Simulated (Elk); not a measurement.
## K2S: convergence and level of theory in optics

How far do the settings move the optical read-outs of K2S?

Calculated with Elk 11.2.3 (patched build); DFT, PBE, all-electron APW+lo, Dirac cores, scalar-relativistic bands, independent-particle optical response without local fields.

Most raw output is cut from this account.

**1. The starting structure**

The structure is cubic, space group Fm-3m (No. 225). The conventional cell has a = 7.391 Å, b = 7.391 Å, c = 7.391 Å, α = 90.00°, β = 90.00°, γ = 90.00°. Nearest to K lie 4 S at 3.20 Å. S has 8 K at 3.20 Å nearest. Farther neighbours and most contacts between anions are not listed.

As a file:

```cif
data_structure
_symmetry_space_group_name_H-M 'Fm-3m'
_symmetry_Int_Tables_number 225
_cell_length_a 7.3910
_cell_length_b 7.3910
_cell_length_c 7.3910
_cell_angle_alpha 90.000
_cell_angle_beta 90.000
_cell_angle_gamma 90.000
_cell_volume 403.75
loop_
_atom_site_label
_atom_site_type_symbol
_atom_site_symmetry_multiplicity
_atom_site_Wyckoff_symbol
_atom_site_fract_x
_atom_site_fract_y
_atom_site_fract_z
_atom_site_occupancy
K1 K 8 c 0.25000 0.25000 0.75000 1
S1 S 4 a 0.00000 0.00000 0.00000 1
```

**2. Ground state**

The self-consistent density comes first; it also tells whether there is a gap, which decides the occupations and the need for a Drude term.

This step: DFT, PBE, all-electron APW+lo, Dirac cores, scalar-relativistic bands, ground state (Elk 11.2.3 (patched build)).

elk.in reads:

```
tasks
  0
  120

xctype
  20

nempty
  14

lorbcnd
  .true.

rgkmax
  7.0

swidth
  0.0018375

maxscl
  100

epsengy
  1e-05

sppath
  './'

avec
  0.000000000000 6.983482893555 6.983482893555
  6.983482893555 0.000000000000 6.983482893555
  6.983482893555 6.983482893555 0.000000000000

atoms
  2
  'K.in'
  2
  0.750000000000 0.750000000000 0.750000000000   0.000 0.000 0.000
  0.250000000000 0.250000000000 0.250000000000   0.000 0.000 0.000
  'S.in'
  1
  0.000000000000 0.000000000000 0.000000000000   0.000 0.000 0.000

ngridk
  8 8 8
```

Launch:

```bash
$ OMP_NUM_THREADS=4 elk
```

Elapsed: 13 s, on 4 threads of Arm Neoverse V2, shared host; peak memory 0.13 GiB.

This step gave:

```
total energy           : -1604 Ha
Fermi energy           : 2.049 eV
DOS at the Fermi level : 2.00e-9 states/eV/cell
gap on the k-mesh      : 2.404 eV
direct gap on the mesh : 2.604 eV
```

There is a gap, 2.40 eV on this mesh (points off the mesh can give less), so no carriers' term is needed.

**3. Independent particles**

The spectrum is a sum over vertical transitions between filled and empty bands at the fixed density, so many empty bands are needed.

This step: DFT, PBE, all-electron APW+lo, Dirac cores, scalar-relativistic bands, independent-particle optical response without local fields (Elk 11.2.3 (patched build)).

Edit elk.in of step 2 so:

```diff
@@ -1,4 +1,6 @@
 tasks
-  0
-  120
+  121
+
+optcomp
+  1 1
 
@@ -17,9 +19,7 @@
 swidth
-  0.0018375
+  0.0036749
 
-maxscl
-  100
-
-epsengy
-  1e-05
+wplot
+  400 100 0
+  0.0 0.80849
```

Launch:

```bash
$ OMP_NUM_THREADS=4 elk
```

It took 1.2 s on 4 threads; peak memory 0.05 GiB; 4.9 s of CPU time.

Read-outs, printed or worked out from the files:

```
electronic dielectric constant ε∞, mean over x, y and z (by symmetry where fewer were run) : 3.396
main peak of Im epsilon, first axis                                                        : 5.563 eV
centre of weight of the strongest loss peak in the window                                  : 9.957 eV
```

The Im ε, E ∥ x has structure finer than the step of the table below, so its rows give means over 0.5 eV, whole bins alone (the curve runs from 0 to 21.9 eV). Peaks (eV: height): 4.29: 4.50, 5.56: 5.40, 8.58: 3.60, 12.93: 0.974, 18.10: 1.52, 21.07: 1.85.

Values under the direct gap are tails of Lorentzian lines. The Im ε, E ∥ x by photon energy; means over each step:

```
photon energy (eV)  Im ε, E ∥ x
               0.5      0.00880
               1.0       0.0194
               1.5       0.0352
               2.0       0.0678
               2.5        0.252
               3.0        0.977
               3.5         1.78
               4.0         3.25
               4.5         2.67
               5.0         1.09
               5.5         4.67
               6.0         4.45
               6.5         2.84
               7.0         1.44
               7.5         1.84
               8.0         2.13
               8.5         3.10
               9.0         2.06
               9.5        0.782
              10.0        0.609
              10.5        0.455
              11.0        0.335
              11.5        0.433
              12.0        0.804
              12.5        0.875
              13.0        0.854
              13.5        0.711
              14.0        0.498
              14.5        0.311
              15.0        0.334
              15.5        0.255
              16.0        0.214
              16.5        0.440
              17.0        0.396
              17.5        0.304
              18.0         1.22
              18.5         1.34
              19.0         1.01
              19.5        0.799
              20.0         1.39
              20.5         1.32
              21.0         1.66
              21.5        0.998
```

**4. RPA with local fields**

Local fields let the induced charge screen the field inside the cell, which as a rule lowers ε, most along directions where the density is uneven.

This step: DFT, PBE, all-electron APW+lo, Dirac cores, scalar-relativistic bands, RPA, optical limit (Elk 11.2.3 (patched build)).

Edit elk.in of step 3 so:

```diff
@@ -1,3 +1,9 @@
 tasks
-  121
+  320
+
+fxctype
+  1
+
+gmaxrf
+  2.2
```

Launch:

```bash
$ OMP_NUM_THREADS=4 elk
```

Run time: 9.4 min. Hardware: 4 threads; peak memory 0.38 GiB; 36 min of CPU time.

Read-outs, printed or worked out from the files:

```
electronic dielectric constant ε∞, mean over x, y and z (by symmetry where fewer were run) : 2.751
main peak of Im epsilon, first axis                                                        : 9.197 eV
centre of weight of the strongest loss peak in the window                                  : 10.49 eV
```

The runs together. The Im ε by photon energy; read off at these points:

| photon energy (eV) | base run | RPA with local fields |
| --- | --- | --- |
| 0.00 | 0 | - |
| 0.50 | 0.00873 | 0.00591 |
| 1.00 | 0.0192 | 0.0130 |
| 1.50 | 0.0346 | 0.0236 |
| 2.00 | 0.0651 | 0.0452 |
| 2.50 | 0.233 | 0.174 |
| 3.00 | 1.25 | 0.970 |
| 3.50 | 2.04 | 1.37 |
| 3.58 | 2.39 | 1.66 |
| 4.00 | 3.91 | 2.34 |
| 4.29 | 4.50 | 2.50 |
| 4.50 | 2.61 | 2.12 |
| 5.00 | 0.893 | 0.536 |
| 5.50 | 5.32 | 2.72 |
| 5.61 | 5.36 | 2.87 |
| 6.00 | 4.35 | 2.29 |
| 6.50 | 2.76 | 2.39 |
| 7.00 | 1.17 | 1.18 |
| 7.50 | 1.77 | 1.20 |
| 8.00 | 1.93 | 1.18 |
| 8.50 | 3.25 | 1.47 |
| 8.58 | 3.60 | 1.69 |
| 9.00 | 2.21 | 2.15 |
| 9.19 | 1.28 | 3.17 |
| 9.50 | 0.810 | 1.70 |
| 10.00 | 0.629 | 0.996 |
| 10.50 | 0.407 | 0.538 |
| 11.00 | 0.327 | 0.369 |
| 11.50 | 0.357 | 0.220 |
| 12.00 | 0.796 | 0.440 |
| 12.50 | 0.883 | 0.572 |
| 13.00 | 0.916 | 0.683 |
| 13.50 | 0.728 | 0.489 |
| 14.00 | 0.484 | 0.564 |
| 14.50 | 0.328 | 0.621 |
| 15.00 | 0.375 | 0.490 |
| 15.50 | 0.228 | 0.693 |
| 16.00 | 0.206 | 0.829 |
| 16.50 | 0.485 | 0.654 |
| 17.00 | 0.393 | 0.388 |
| 17.50 | 0.252 | 0.291 |
| 18.00 | 1.37 | 0.626 |
| 18.50 | 1.43 | 0.644 |
| 19.00 | 0.929 | 0.600 |
| 19.50 | 0.687 | 0.361 |
| 20.00 | 1.47 | 0.501 |
| 20.50 | 1.26 | 0.593 |
| 21.00 | 1.74 | 0.523 |
| 21.07 | 1.84 | 0.551 |
| 21.50 | 0.900 | 0.776 |

ε∞ goes from 3.40 to 2.75, the main peak, at 5.56 eV before, now lies at 9.20 eV (another peak of like height takes the lead) and the centre of weight of the strongest loss peak goes from 9.96 to 10.5 eV, at 41 times the base run's time with the bands' step included (this step alone took 9.4 min, against 1.2 s).

**5. ALDA kernel**

ALDA on top of RPA lets exchange and correlation respond too.

This step: DFT, PBE, all-electron APW+lo, Dirac cores, scalar-relativistic bands, linear-response TDDFT with the ALDA kernel, optical limit (Elk 11.2.3 (patched build)).

Edit elk.in of step 4 so:

```diff
@@ -4,3 +4,3 @@
 fxctype
-  1
+  3
```

Launch:

```bash
$ OMP_NUM_THREADS=4 elk
```

The job ended after 9.4 min (4 threads; peak memory 0.39 GiB).

Read-outs, printed or worked out from the files:

```
electronic dielectric constant ε∞, mean over x, y and z (by symmetry where fewer were run) : 2.970
main peak of Im epsilon, first axis                                                        : 5.542 eV
centre of weight of the strongest loss peak in the window                                  : 10.14 eV
```

The Im ε has structure finer than the step of the table below, so its rows give means over 0.5 eV, whole bins alone (the curve runs from 0.0550 to 21.9 eV). Peaks (eV: height): RPA with local fields 3.58: 1.68, 4.35: 2.76, 5.61: 2.87, 9.19: 3.18, 15.90: 1.04, 18.81: 0.768, 21.51: 0.776; ALDA kernel 2.97: 1.26, 3.58: 2.19, 4.02: 3.13, 4.29: 3.08, 5.56: 3.47, 8.80: 2.84, 9.13: 2.83.

The runs together. Im ε against photon energy; means over each step:

```
photon energy (eV)  RPA with local fields  ALDA kernel
               0.5                0.00595      0.00717
               1.0                 0.0132       0.0159
               1.5                 0.0240       0.0292
               2.0                 0.0472       0.0580
               2.5                  0.189        0.234
               3.0                  0.738        0.933
               3.5                   1.21         1.59
               4.0                   1.91         2.50
               4.5                   1.95         1.93
               5.0                  0.652        0.784
               5.5                   2.40         3.02
               6.0                   2.47         2.83
               6.5                   2.38         2.53
               7.0                   1.44         1.35
               7.5                   1.23         1.43
               8.0                   1.26         1.62
               8.5                   1.64         2.19
               9.0                   2.49         2.56
               9.5                   1.80         1.20
              10.0                   1.01        0.739
              10.5                  0.637        0.494
              11.0                  0.368        0.337
              11.5                  0.258        0.278
              12.0                  0.458        0.518
              12.5                  0.589        0.639
              13.0                  0.646        0.681
              13.5                  0.514        0.592
              14.0                  0.560        0.731
              14.5                  0.614        0.584
              15.0                  0.521        0.541
              15.5                  0.684        0.727
              16.0                  0.796        0.688
              16.5                  0.616        0.510
              17.0                  0.386        0.374
              17.5                  0.301        0.336
              18.0                  0.592        0.777
              18.5                  0.668        0.764
              19.0                  0.617        0.623
              19.5                  0.398        0.471
              20.0                  0.505        0.598
              20.5                  0.565        0.667
              21.0                  0.570        0.774
              21.5                  0.720        0.880
```

Against “RPA with local fields”: ε∞ goes from 2.75 to 2.97, the main peak, at 9.20 eV before, now lies at 5.54 eV and the centre of weight of the strongest loss peak goes from 10.5 to 10.1 eV, at about the same cost with the bands' step included (this step alone took 9.4 min, against 9.4 min).

**6. Runs side by side**

Times include the step that made the bands; memory is that of the last step alone.

Times are for 4 threads of Arm Neoverse V2, shared host. Results by setting:

```csv
no.,run,"main peak of Im epsilon, first axis (eV)","electronic dielectric constant ε∞, mean over x, y and z (by symmetry where fewer were run)",centre of weight of the strongest loss peak in the window (eV),time,memory (GiB)
1,independent particles,5.563,3.396,9.957,14 s,0.05
2,RPA with local fields,9.197,2.751,10.49,9.6 min,0.38
3,ALDA kernel,5.542,2.970,10.14,9.6 min,0.39
```

**7. What came out**

| Property | Result |
| --- | --- |
| electronic dielectric constant ε∞, mean over x, y and z (by symmetry where fewer were run) (independent particles) | 3.40 |
| main peak of Im epsilon, first axis | 5.56 eV |
| centre of weight of the strongest loss peak in the window, first axis | 9.96 eV |

What this shows: ε∞ moves most in “RPA with local fields” (-19 %) and “ALDA kernel, local fields included” (-13 %). On the mesh the gap is 2.40 eV and the least direct gap 2.60 eV, so on this mesh the band edges lie at different points. In the base spectrum excitons and phonon-assisted transitions are missing, and so are local fields; PBE gaps are as a rule too small, which pulls the onset down and ε∞ up. The sum runs over mesh points, so small or evenly spaced maxima can still be ripples of the mesh.

[Machine, clock and banner lines and Python warnings are left out of the logs.]

[Logs are printed without paths, hosts, clocks, repeated set-up lines and the standing remarks that a program may print on its own settings, such as how far it seeks lower states.]

[Hosts, paths, dates, database ids (printed as entryN), source tags and the programs' standing remarks are cut or masked in the printed files.]
